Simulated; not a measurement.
# Charge state −1 of Pt_Zn in ZnS (F-43m), part 2 of 2

Aim: the structure, spin and electronic states of Pt_Zn in ZnS (F-43m) with charge −1. The model is a cell of 54 host atoms with 1 Zn taken out and 1 Pt put in.

Plane-wave PAW DFT, r2SCAN; relaxation and single points of a defect supercell at fixed charge in a uniform background.

So far: Starting point; Relaxation, r2SCAN.

## Step 3: Single point on the relaxed structure

Level of this step: plane-wave PAW DFT, r2SCAN; single point of a charged defect supercell on the structure relaxed with r2SCAN; PAW set soft_1.

Defect states can disperse in a cell of this size, so the energy is taken again at a 2×2×2 shifted mesh, on the relaxed structure. This run also reports how far each state near the gap is spread, and the spin density at the nuclei.

The sampling is now a 2×2×2 shifted mesh.

qm1_M1.point/input.yaml reads:

```yaml
crystal:
  checkpoint: "../qm1_M1.relax.run"
  host: checkpoint
total_charge: -1
basis:
  ecutwfc: 500
  xc_grid: 2
hamiltonian:
  xc: r2scan
  pseudopotentials: { kind: paw, paw: { folder: soft_1 } }
kpoints:
  mp_grid: { grid: [2, 2, 2], shift: [0.5, 0.5, 0.5] }
magnetization:
  spin_polarized: true
  initial_magnetization: 1
  spin_locking: { lock_magnetization: hard }
scf:
  occupations: { method: fermi_dirac, width: 0.01 }
  max_iter: 60
output:
  forces: true
  eigenvalues: true
  charged_corrections:
    epsilon: 6.09
    static_epsilon: 9.21
    defect_position: [0.666667, 0.333333, 0.666667]
  eigenstates: { localisation: true }
  populations: true
  efg: {}
checkpoint:
  read: "../qm1_M1.relax.run"
  write: "../qm1_M1.point.run"
  compress: false
  write_wavefunctions: false
  write_every: 100000
```

The run is started by

```bash
$ dft run input.yaml --threads 4 --pin off --max-ram 15073MiB --backend cpu --events-out ev --progress --plain --runs-dir out
```

Numbers of over 12 decimals in the logs are rounded to 6 here.

Output:

```text
[...]
crystal.checkpoint: the structure is that of <dir>, a `relax` run, at its step 16: its result, under r2scan at a charge of -1 e; 54 atoms read, 0 with a starting moment; crystal.structure_sha256 for this input is
Pt: output.efg is read without spin–orbit coupling, which moves field gradients at and beside such atoms by some per cent and up to a factor of two; PAW files take it under magnetization.noncollinear and magnetization.spin_orbit
[...]
Crystal: 54 atoms, lattice volume = 1057.178 Å³
Basis set: ecut = 500 eV, 26813 PW (Γ), exchange–correlation on 180×180×180 points (8 copies of the dense FFT grid, shifted against one another)
Bands: 301, of which v1, the nominal top of the filled ones, is band 247 counted from 1 (246 counted from 0)
Symmetry: 1 space group operations
[...]
k-points: 4 of 8 (time reversal used)
[...]
Stability of the state it starts from, as read at its close in the collinear treatment: not read, because the mixer in use, unlike msr1, does not test its closes by its own steps (another_mixer); its run was given moments
Starting moments: Σ|m| = 1 μB on 54 of 54 sites; this step starts from the density that it was given
[...]
SCF iter  12: F=-123505.436713 eV  HF=-123505.436713 eV  |F-HF|=1.00e-8  |Δ(HF+E_count)|=   9.36e-9  Δρ=6.40e-7 (↑6.40e-7 ↓5.71e-7)  dr2=9.49e-9  dr2_τ=1.47e-10  dr2_m=6.59e-10  M=1.000 μB ∫|m|=1.151 μB  ethr=7.70e-12  ⟨swp⟩=3.0  Hψ=6384  notcnv=0
SCF 1 converged in 12 iterations: F = -123505.436713 eV  dr2 = 9.49e-9
[...]
this state was not tested for a lower state beside it, because the mixer in use, unlike msr1, does not test its closes by its own steps (another_mixer; see scf.mixing.algorithm and scf.lower_state_search)
SCF converged after 12 iterations
Magnetization: 1.0000 μB (247.0000 up, 246.0000 down)
Absolute magnetization: 1.1539 μB (∫|ρ↑−ρ↓|, with the PAW one-centre terms)
[...]
Per-site moments (μB) at R_I (Å): [(4.9027405558237163e-5, 0.958343), (0.00316831, 0.960026), (3.1187978328152415e-6, 0.959967), [... 51 left out ...]
Free energy (F): -123505.436713 eV
[...]
Internal energy: -123505.436713 eV  (E = F + TS)
E sigma→0 (E₀):  -123505.436713 eV
Fermi energy:    7.189583 (↑ 7.858836, ↓ 7.176292) eV
[...]
--- Forces (eV/Å), atoms counted from 1 ---
  atom   1  Zn     0.02142655     0.03026891     0.01929742
  atom   2  S     -0.03290486    -0.02568134    -0.00386072
  [... 2 atoms left out ...]
  atom   5  Zn     0.03096709     0.02420187     0.04535871
  [... 5 atoms left out ...]
  atom  11  Zn     0.00959299     0.01581272     0.00792558
  [... 10 atoms left out ...]
  atom  22  S      0.02909917     0.04586319     0.08169790
  [... 1 atom left out ...]
  atom  24  S     -0.07003514    -0.07169222     0.00843290
  [... 3 atoms left out ...]
  atom  28  S     -0.02964965    -0.07927313    -0.04015738
  [... 6 atoms left out ...]
  atom  35  Zn     0.03198052     0.02799480     0.03993880
  [... 1 atom left out ...]
  atom  37  Zn     0.01727261     0.03780688     0.02810388
  [... 2 atoms left out ...]
  atom  40  S      0.00106962    -0.03252136    -0.04351770
  [... 4 atoms left out ...]
  atom  45  Zn     0.00250692     0.00952174     0.02114861
  [... 1 atom left out ...]
  atom  47  Pt     0.03627586     0.08455151    -0.03656564
  [... 7 atoms left out ...]
  max |Σ_I F_I| component: 5.81e-4 eV/Å
--- PAW observables at the nuclei: V_zz in 10²¹ V/m², potentials from the cell's mean, atoms counted from 1 ---
  [... 8 lines on atoms farther from the defect left out ...]
  atom   5  Zn V_zz =    -1.315332   η = 0.6911   by run symmetry: allowed
            electrostatic potential = -3942.575339 V   contact ρ = 169878.890874 e/Å³   contact ρ_s (e/Å³): all electrons +0.108703, valence +0.108899
  [... 10 lines on atoms farther from the defect left out ...]
  atom  11  Zn V_zz =    -1.548159   η = 0.4208   by run symmetry: allowed
[...]
atom  22  S  V_zz =    -3.758432   η = 0.3925   by run symmetry: allowed
[...]
atom  24  S  V_zz =    -6.225553   η = 0.0301   by run symmetry: allowed
[...]
atom  28  S  V_zz =    -3.022137   η = 0.4740   by run symmetry: allowed
[...]
atom  35  Zn V_zz =    -1.221964   η = 0.5561   by run symmetry: allowed
[...]
atom  37  Zn V_zz =    -3.278486   η = 0.5080   by run symmetry: allowed
[...]
atom  40  S  V_zz =    +4.460073   η = 0.3840   by run symmetry: allowed
[...]
atom  45  Zn V_zz =    -1.911085   η = 0.2248   by run symmetry: allowed
[...]
atom  47  Pt V_zz =   -27.455053   η = 0.8734   by run symmetry: allowed
[...]
--- Charged-cell corrections in eV (Makov–Payne, q = -1.000 e, ε = 6.090 of the electrons, 9.210 with the ions) ---
[...]
E_corr1          = +0.335193  (monopole, q²α_M/2εL)
  F Makov-Payne    = n/a  (the rows are of the electrons' constant alone; dft place-levels tells what screens the charge)
[...]
--- Band table (eV; the first three rows and the last of 8) ---
[...]
[... further k-points left out ...]
--- Löwdin populations: 54 sites ---
  site symbol       q [e]    m [muB]
     0     Zn     10.6802     0.0000
     1      S      7.1401     0.0031
  [... 2 atoms left out ...]
     4     Zn     10.6856     0.0012
  [... 5 atoms left out ...]
    10     Zn     10.6862     0.0014
  [... 10 atoms left out ...]
    21      S      6.9399     0.0578
  [... 1 atom left out ...]
    23      S      7.1222     0.0032
  [... 3 atoms left out ...]
    27      S      6.9329     0.0716
  [... 6 atoms left out ...]
    34     Zn     10.6849     0.0011
  [... 1 atom left out ...]
    36     Zn     10.6806     0.0001
  [... 2 atoms left out ...]
    39      S      6.9182     0.2254
  [... 4 atoms left out ...]
    44     Zn     10.6762    -0.0003
  [... 1 atom left out ...]
    46     Pt     17.8586     0.5444
  [... 7 atoms left out ...]
  spilling = 0.010733 (of n_electrons = 493.000000)
```

Run time: 7.9 min. Hardware: 4 threads of Arm Neoverse V1, shared host; peak memory 8.3 GiB; 30 min of CPU time.

Under r2SCAN at a 2×2×2 shifted mesh the largest force component on this structure is 0.08 eV/Å.

From eigenstates.tsv, first k-point; energies on the run's zero. The participation number counts the atoms that a state is spread over, of 54; bands count from 0.

| spin | band | energy (eV) | occupation | participation | largest share on | share |
| --- | --- | --- | --- | --- | --- | --- |
| down | 240 | 5.544 | 1.00 | 36.4 | Pt47 | 0.07 |
| down | 241 | 5.589 | 1.00 | 40.7 | S54 | 0.04 |
| down | 242 | 5.850 | 1.00 | 2.3 | Pt47 | 0.65 |
| down | 243 | 6.133 | 1.00 | 3.2 | Pt47 | 0.54 |
| down | 244 | 6.387 | 1.00 | 4.3 | Pt47 | 0.45 |
| down | 245 | 6.761 | 1.00 | 3.6 | Pt47 | 0.47 |
| down | 246 | 7.732 | 0.00 | 3.6 | Pt47 | 0.49 |
| down | 247 | 8.947 | 0.00 | 51.4 | Zn1 | 0.03 |
| down | 248 | 9.625 | 0.00 | 46.5 | Zn3 | 0.03 |
| down | 249 | 9.814 | 0.00 | 41.6 | Zn21 | 0.05 |
| down | 250 | 9.921 | 0.00 | 50.0 | Zn41 | 0.03 |
| up | 241 | 5.560 | 1.00 | 39.4 | Pt47 | 0.05 |
| up | 242 | 5.640 | 1.00 | 4.5 | Pt47 | 0.45 |
| up | 243 | 6.030 | 1.00 | 3.4 | Pt47 | 0.52 |
| up | 244 | 6.349 | 1.00 | 4.4 | Pt47 | 0.44 |
| up | 245 | 6.567 | 1.00 | 4.5 | Pt47 | 0.42 |
| up | 246 | 6.774 | 1.00 | 4.9 | Pt47 | 0.41 |
| up | 247 | 8.930 | 0.00 | 51.5 | Zn1 | 0.03 |
| up | 248 | 9.618 | 0.00 | 46.6 | Zn33 | 0.03 |
| up | 249 | 9.806 | 0.00 | 41.9 | Zn21 | 0.05 |
| up | 250 | 9.911 | 0.00 | 50.4 | Zn19 | 0.03 |
| up | 251 | 9.948 | 0.00 | 47.4 | Zn33 | 0.04 |

Under r2SCAN at the first k-point of a 2×2×2 shifted mesh, the highest filled state is spin up, spread over 5 of 54 atoms, and the lowest empty one, 0.96 eV above it, is spin down, spread over 4 of 54 atoms.

Valence electrons by atom (Löwdin), nearest atoms first, with the excess over far atoms of the same element, which can also hold differences between inequivalent host sites (the log counts sites from 0):

| atom | distance from the centre (Å) | electrons | excess |
| --- | --- | --- | --- |
| Pt47 | 0.73 | 17.859 | - |
| S40 | 2.20 | 6.918 | -0.225 |
| S24 | 2.34 | 7.122 | -0.021 |
| S28 | 2.51 | 6.933 | -0.210 |
| S22 | 2.59 | 6.940 | -0.203 |
| Zn11 | 3.71 | 10.686 | 0.007 |
| Zn5 | 3.72 | 10.686 | 0.006 |
| Zn45 | 3.73 | 10.676 | -0.003 |

The largest moments in the atoms' spheres: Pt47 0.41, S40 0.11, S28 0.04, S22 0.03, S4 0.01, S16 0.01 μB.

Isotropic hyperfine couplings from the contact spin densities (Fermi contact term with core polarisation, no dipolar part), the largest:

| atom | isotope | distance from the centre (Å) | contact spin density (e/Å³) | A (MHz) |
| --- | --- | --- | --- | --- |
| Pt47 | 195Pt | 0.73 | 6.69 | 966.6 |
| S40 | 33S | 2.20 | 1.69 | 85.9 |
| S4 | 33S | 5.82 | 0.225 | 11.4 |
| S16 | 33S | 5.83 | 0.208 | 10.6 |
| Zn29 | 67Zn | 3.81 | 0.254 | 10.5 |
| Zn35 | 67Zn | 3.77 | 0.206 | 8.5 |
| Zn41 | 67Zn | 3.92 | 0.197 | 8.2 |
| Zn9 | 67Zn | 3.79 | -0.175 | -7.3 |
| S28 | 33S | 2.51 | 0.117 | 6.0 |
| Zn11 | 67Zn | 3.71 | 0.116 | 4.8 |

From the caveats of place-levels on the r2SCAN run of this state at a 2×2×2 shifted mesh, each cut to its opening words:

- charge −1 (1 μB): its alignment with the host at atomic sites is doubtful: the mean over the far sites moves by +0.0947 eV from their farther parts to their nearer, more than [...]
- charge −1 (1 μB): flagged: stability check not made

## Step 4: What came out

| Quantity | Value |
| --- | --- |
| charge | −1 |
| total moment | 1.00 μB, locked in the input |
| energy gained in the first finished relaxation of this state as set up | 0.97 eV, from the randomly displaced start |
| largest displacement from the ideal sites | 0.74 Å |
| neighbours of Pt47 | S 2.28, S 2.29, S 2.43, S 2.99, Zn 3.11, Zn 3.24 Å |
| correction by place-levels, image charge and alignment (r2SCAN) | 0.03 eV |
| move of Pt47 off its site | 0.74 Å |
| highest filled state at the first k-point | spin up, spread over 5 of 54 atoms |
| lowest empty state at the first k-point | 0.96 eV above it, spin down, spread over 4 of 54 atoms |
| largest moment in an atom's sphere | 0.41 μB on Pt47 |
| largest contact hyperfine coupling | 967 MHz (195Pt, Pt47) |

In words: At charge −1 the cell relaxes by 0.97 eV from its start (a figure that depends in part on that start) in its first finished relaxation; after the last one (r2SCAN) atoms stand up to 0.74 Å from the ideal sites; at the first k-point the highest filled state is spread over 5 of 54 atoms and the lowest empty one lies 0.96 eV above it. place-levels (r2SCAN) holds charge −1 at 1 μB, and puts (0/−1) at 1.51 eV above the valence top, with a gap of 2.70 eV. The energy fell by 0.975 eV from the randomly displaced start; against the sites as typed, Pt47 ends farthest off, by 0.74 Å, once the mean shift is taken out. Pt47 ends 0.73 Å from where it was put, so the defect's name tells the start alone. Against a neutral run at the same places, place-levels reads the difference in charge as narrow (1.29 Å where it is widest against the cell, wide from 1.62 Å); the carrier so read can be that of either run. Limits: r2SCAN makes the gap too small and tends to spread out bound carriers; spin–orbit coupling, which can matter with heavy atoms, is left out.

[Logs are printed without paths, hosts, clocks, repeated set-up lines and the standing remarks that a program may print on its own settings, such as how far it seeks lower states.]

[Hosts, paths, dates, database ids (printed as entryN), source tags and the programs' standing remarks are cut or masked in the printed files.]

[A defect's name tells the site on which it was built; relaxed atoms can leave that site.]

[For some hosts the program warned that the k-mesh of the response run may be too coarse for force constants and the static dielectric constant; such warnings are not shown here.]
